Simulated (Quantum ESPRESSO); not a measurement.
# HfO2: polar orthorhombic against fluorite under pressure

Which form of HfO2 has the lower enthalpy, and does pressure change the order? Both are relaxed at the same set pressures.

Calculated with Quantum ESPRESSO 7.5, PBEsol, GBRV 1.5 ultrasoft potentials, cutoff 680 eV, Fermi–Dirac smearing 0.02 eV, k-mesh 6×6×6, no spin polarisation, no spin-orbit coupling.

The fluorite cell takes smearing 0.02 eV and a 10×10×10 mesh.

Near zero pressure the polar orthorhombic cell (Pca2_1, 12 atoms) is a = 5.2138 Å, b = 5.0069 Å, c = 5.0294 Å, α = 90.00°, β = 90.00°, γ = 90.00°; the fluorite cell (Fm-3m, 3 atoms) is a = 3.5562 Å, b = 3.5562 Å, c = 3.5562 Å, α = 60.00°, β = 60.00°, γ = 60.00°.

| P (GPa) | V, polar orthorhombic (Å³) | V, fluorite (Å³) | ΔE (meV) | ΔH = ΔE + PΔV (meV) |
| --- | --- | --- | --- | --- |
| −4 | 33.425 | 32.289 | 140.7 | 169.1 |
| 0 | 32.823 | 31.801 | 142.1 | 142.1 |
| 5 | 32.143 | 31.240 | 140.1 | 111.9 |
| 15 | 30.916 | 30.256 | 124.4 | 62.7 |
| 20 | 30.334 | 29.820 | 108.3 | 44.1 |
| 30 | 29.075 | 29.032 | 32.2 | 24.1 |

Values are for a formula unit, differences are fluorite less polar orthorhombic, and 1 GPa Å³ = 6.2415 meV. **Question.** Give ΔH at 10 GPa, a row left out above, and the pressure at which the two forms cross, if they do.

Least squares with ΔH = h0 + h1 P + h2 P² gives h0 = 141.8 meV, h1 = −6.62 meV/GPa and h2 = 0.089 meV/GPa². Since dH/dP = V, the slope should equal ΔV: −1.022 Å³ × 6.2415 = −6.38 meV/GPa at 0 GPa. At 10 GPa the fit gives 84.6 meV. The run itself gives 85.4 meV, so the estimate misses by 0.8 meV; the fitted rows themselves lie up to 1.1 meV off the law.

ΔH keeps its sign from -4 to 30 GPa, so the polar orthorhombic form stays lower over the range; the fluorite form is denser and gains with pressure. This compares two forms alone, at zero temperature, without vibrations or barriers; other forms may lie lower. At this level the monoclinic form lies below both at 0 GPa.

Measured cost of this study's runs, whether or not they are used above (Quantum ESPRESSO's pw.x, PBEsol, HfO2, cutoff 680.3 eV), on shared hosts:

| run | atoms | k-mesh | hardware | runs | wall time |
| --- | --- | --- | --- | --- | --- |
| cell relaxation and bands at fixed density | 12 | 6×6×6 | 8 MPI ranks of Arm Neoverse N1 | 4 | 5.9 to 40 min each |
| cell relaxation | 12 | 6×6×6 | 8 MPI ranks of Arm Neoverse V2 | 1 | 2.5 min |
| cell relaxation and bands at fixed density | 12 | 6×6×6 | 8 MPI ranks of Arm Neoverse V2 | 3 | 13 to 17 min each |
| cell relaxation | 3 | 10×10×10 | 4 MPI ranks of Arm Neoverse V1 | 1 | 15 s |
| cell relaxation, bands at fixed density and linear response | 3 | 10×10×10 | 4 MPI ranks of Arm Neoverse V1 | 7 | 64 to 90 s each |
| cell relaxation and bands at fixed density | 12 | 6×6×6 | 8 MPI ranks of Arm Neoverse V1 | 1 | 4.1 min |
